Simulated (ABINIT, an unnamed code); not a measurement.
# Be2C (Fm-3m): Bethe-Salpeter spectra with ABINIT, part 2 of 2

Aim: the absorption spectrum of Be2C (Fm-3m) with electron-hole interaction, and what each part of the kernel does.

ABINIT 10.8.3.22 (patched build) and the unnamed code; PBE and many-body steps on it, plane waves. Known limits of the many-body steps: not at the basis limit; coarse k mesh; bindings not settled in the k mesh.

So far. Step 13 (Empty states on the mesh, 8×8×8 mesh, 21 bands): On this mesh the gap is 1.249 eV.

The database entry behind the starting cell differs from later determinations by our own check (0.1 to 0.3 % short, probably kX units), so it need not match the best structure at ambient conditions.

## (14) Denser, shifted k mesh (8×8×8)

This step: Bethe-Salpeter equation on PBE with a scissors shift, plane waves, norm-conserving pseudopotentials.

run.abi reads:

```
acell 3*1.0 Angstrom
rprim 
  -0.000000000000 2.165000000000 2.165000000000
  2.165000000000 0.000000000000 2.165000000000
  2.165000000000 2.165000000000 -0.000000000000
ntypat 2
znucl 4 6
natom 3
typat 1 1 2
xred 
  0.250000000000 0.250000000000 0.250000000000
  0.750000000000 0.750000000000 0.750000000000
  0.000000000000 0.000000000000 0.000000000000
pp_dirpath "pseudos"
pseudos "Be.upf, C.upf"
ecut 38
ngkpt 8 8 8
nshiftk 1
shiftk 0.11 0.21 0.31
kptopt 3
chksymbreak 0
istwfk *1
occopt 1
irdwfk 1
optdriver 99
bs_calctype 1
mbpt_sciss 0.445 eV
bs_loband 4
nband 9
bs_exchange_term 1
bs_coulomb_term 21
bs_coupling 0
bs_algorithm 2
bs_freq_mesh 0 11 0.1 eV
zcut 0.15 eV
ecuteps 3
ecutwfn 19
inclvkb 2
mdf_epsinf 6.98
irdden 1
bs_haydock_niter 300
bs_haydock_tol -0.02 0
indata_prefix "in"
outdata_prefix "out"
tmpdata_prefix "tmp"
```

Started as:

```console
$ abinit run.abi > log
```

The job ended (1 MPI rank of Arm Neoverse V2, shared host).

This step gave:

```yaml
direct_gap_of_the_transition_levels: 4.657 eV
transitions_in_the_window: 4608
coulomb_term_of_one_mesh_cell: 0.2684 eV
```

Mean over the three Cartesian directions of q; broadening 0.15 eV; transition window only. Limits: finite bands, cutoff and mesh; exciton not shown settled in the k mesh. ε₂ against photon energy; read off at these points:

```csv
photon energy (eV),BSE,no electron-hole interaction,"Kohn-Sham, no shift"
0.00,0,0,0
0.30,0.0121,0.0082,0.00997
0.60,0.0245,0.0166,0.0202
0.90,0.0376,0.0254,0.0309
1.20,0.0518,0.0347,0.0425
1.50,0.0676,0.0449,0.0552
1.80,0.0857,0.0562,0.0698
2.10,0.107,0.0691,0.0868
2.40,0.133,0.0843,0.107
2.70,0.165,0.102,0.133
2.90,0.193,0.117,0.155
3.20,0.246,0.144,0.198
3.50,0.327,0.180,0.267
3.80,0.468,0.233,0.408
4.10,0.827,0.328,0.950
4.40,2.55,0.580,1.95
4.70,2.56,1.75,1.81
5.00,3.60,1.55,2.76
5.30,5.87,2.25,4.05
5.60,7.12,3.38,4.13
5.90,9.70,4.18,6.06
6.20,16.0,4.98,7.97
6.50,19.6,7.14,9.98
6.80,26.6,9.12,15.9
7.00,34.8,10.5,21.8
7.10,31.8,11.9,24.0
7.40,21.0,20.6,29.6
7.70,9.86,28.1,15.1
8.00,7.33,21.8,10.7
8.20,7.58,13.5,11.2
8.50,7.80,10.8,11.0
8.80,7.02,10.9,10.4
9.10,5.61,10.8,8.42
9.40,5.08,9.39,7.96
9.70,4.78,7.93,7.51
10.00,4.02,7.75,6.23
10.30,3.01,6.88,4.66
10.60,2.72,5.40,4.41
10.90,2.29,4.54,3.54
```

## (15) Screening cutoff above the file's

run.abi: that of step 14 with these lines changed.

```diff
@@ -16,6 +16,6 @@
 ecut 38
-ngkpt 8 8 8
+ngkpt 4 4 4
 nshiftk 1
-shiftk 0.11 0.21 0.31
-kptopt 3
+shiftk 0 0 0
+kptopt 1
 chksymbreak 0
@@ -28,16 +28,13 @@
 bs_loband 4
-nband 9
+nband 8
 bs_exchange_term 1
-bs_coulomb_term 21
+bs_coulomb_term 11
 bs_coupling 0
-bs_algorithm 2
-bs_freq_mesh 0 11 0.1 eV
+bs_algorithm 1
+bs_freq_mesh 0 8 0.05 eV
 zcut 0.15 eV
-ecuteps 3
+ecuteps 13.2
 ecutwfn 19
 inclvkb 2
-mdf_epsinf 6.98
-irdden 1
-bs_haydock_niter 300
-bs_haydock_tol -0.02 0
+irdscr 1
 indata_prefix "in"
```

Started as:

```console
$ abinit run.abi > log
```

Hardware: 1 MPI rank.

The run ended normally, though the input holds a fault or crude settings.

The fault put into this input: screening cutoff above the file's.

## (16) The runs together

```csv
run,mesh,transitions,broadening (eV),direct gap (eV),lowest state (eV),binding (eV),mesh cell's term (eV),tallest peak (eV),height
excitons,4×4×4,576,0.15,4.616,4.171,0.445,0.454,6.70,57.0
triplet (no exchange term),4×4×4,576,0.15,4.616,4.151,0.465,0.454,-,-
beyond Tamm-Dancoff,4×4×4,576,0.15,4.616,4.170,0.446,0.454,6.65,58.1
RPA with local fields (no direct term),4×4×4,576,0.15,4.616,-,-,-,7.90,77.9
model screening,4×4×4,576,0.15,4.616,-,-,0.537,6.60,56.2
"denser, shifted k mesh (6×6×6)",6×6×6,1944,0.15,4.689,-,-,0.358,6.80,32.7
"denser, shifted k mesh (8×8×8)",8×8×8,4608,0.15,4.657,-,-,0.268,7.00,34.8
```

## (17) Outcome

- excitons: lowest state 4.171 eV (not settled in the k mesh)
- triplet (no exchange term): lowest state 4.151 eV (not settled in the k mesh)
- beyond Tamm-Dancoff: lowest state 4.170 eV (not settled in the k mesh)
- RPA with local fields (no direct term): tallest peak 7.9 eV
- model screening: tallest peak 6.6 eV
- denser, shifted k mesh (6×6×6): tallest peak 6.8 eV
- denser, shifted k mesh (8×8×8): tallest peak 7.0 eV

In words: On the 4×4×4 mesh the lowest exciton lies at 4.171 eV, 0.445 eV below the direct gap; one cell of the mesh carries a screened Coulomb term of 0.45 eV, so this binding is not shown settled. That state is dark or weak; the first strong one lies at 4.190 eV. Bindings below are those of the lowest state. The rigid shift leaves the direct gap −0.50 eV from the G0W0 value, so all exciton energies with it are off by about as much; bindings are little touched. Triplet (no exchange term), against «excitons (4×4×4)»: the lowest state moves by −0.020 eV (keys changed: bs_exchange_term and bs_freq_mesh). Triplets are dark. Beyond Tamm-Dancoff, against «excitons (4×4×4)»: the lowest state stays within 0.01 eV (keys changed: bs_coupling and bs_freq_mesh). RPA with local fields (no direct term), against «excitons (4×4×4)»: the tallest peak goes from 6.70 eV to 7.90 eV (keys changed: bs_coulomb_term, bs_algorithm, bs_haydock_niter and bs_haydock_tol). Model screening, against «excitons (4×4×4)»: the tallest peak goes from 6.70 eV to 6.60 eV (keys changed: bs_coulomb_term, bs_algorithm, irdscr, mdf_epsinf, irdden, bs_haydock_niter and bs_haydock_tol). Denser, shifted k mesh (6×6×6), against «model screening (4×4×4)»: the tallest peak goes from 6.60 eV to 6.80 eV (keys changed: ngkpt, shiftk, kptopt and ecuteps). Denser, shifted k mesh (8×8×8), against «denser, shifted k mesh (6×6×6)»: the tallest peak goes from 6.80 eV to 7.00 eV (keys changed: ngkpt). For «beyond Tamm-Dancoff» the program prints the energy to 0.01 eV alone, so further digits and smaller shifts mean nothing. A rigid shift treats all transitions alike. In the G0W0 table the openings from the upper filled bands to the empty bands at the same k run from +0.94 to +1.37 eV (median +0.94), where the shift is +0.45 eV, so peaks stand off by such differences. Lines within a few meV of each other can be one level split by numerical noise, or distinct levels. Screening is static and electronic alone, and only transitions inside the band window count. The 4×4×4 mesh is coarse for this cell, which bears on the long-range parts of exchange and screening.

[Paths, hosts, dates, memory and timing lines, banners, echoed tables and standing remarks are left out of the program output.]

[Logs are printed without paths, hosts, clocks, repeated set-up lines and the standing remarks that a program may print on its own settings, such as how far it seeks lower states.]

[Runs of the session that timed out or met a known fault of the program may be left out.]

[Hosts, paths, dates, database ids (printed as entryN), source tags and the programs' standing remarks are cut or masked in the printed files.]

[G0W0 gaps are taken among the corrected bands and points alone; a level outside them can change the order at an edge.]

[Where the unnamed code stands beside ABINIT at settings called matched, ABINIT's density can come from a denser mesh and the files from another edition; pairs whose starting gaps differed by over 0.03 eV were left out, so agreement reads better than it is.]
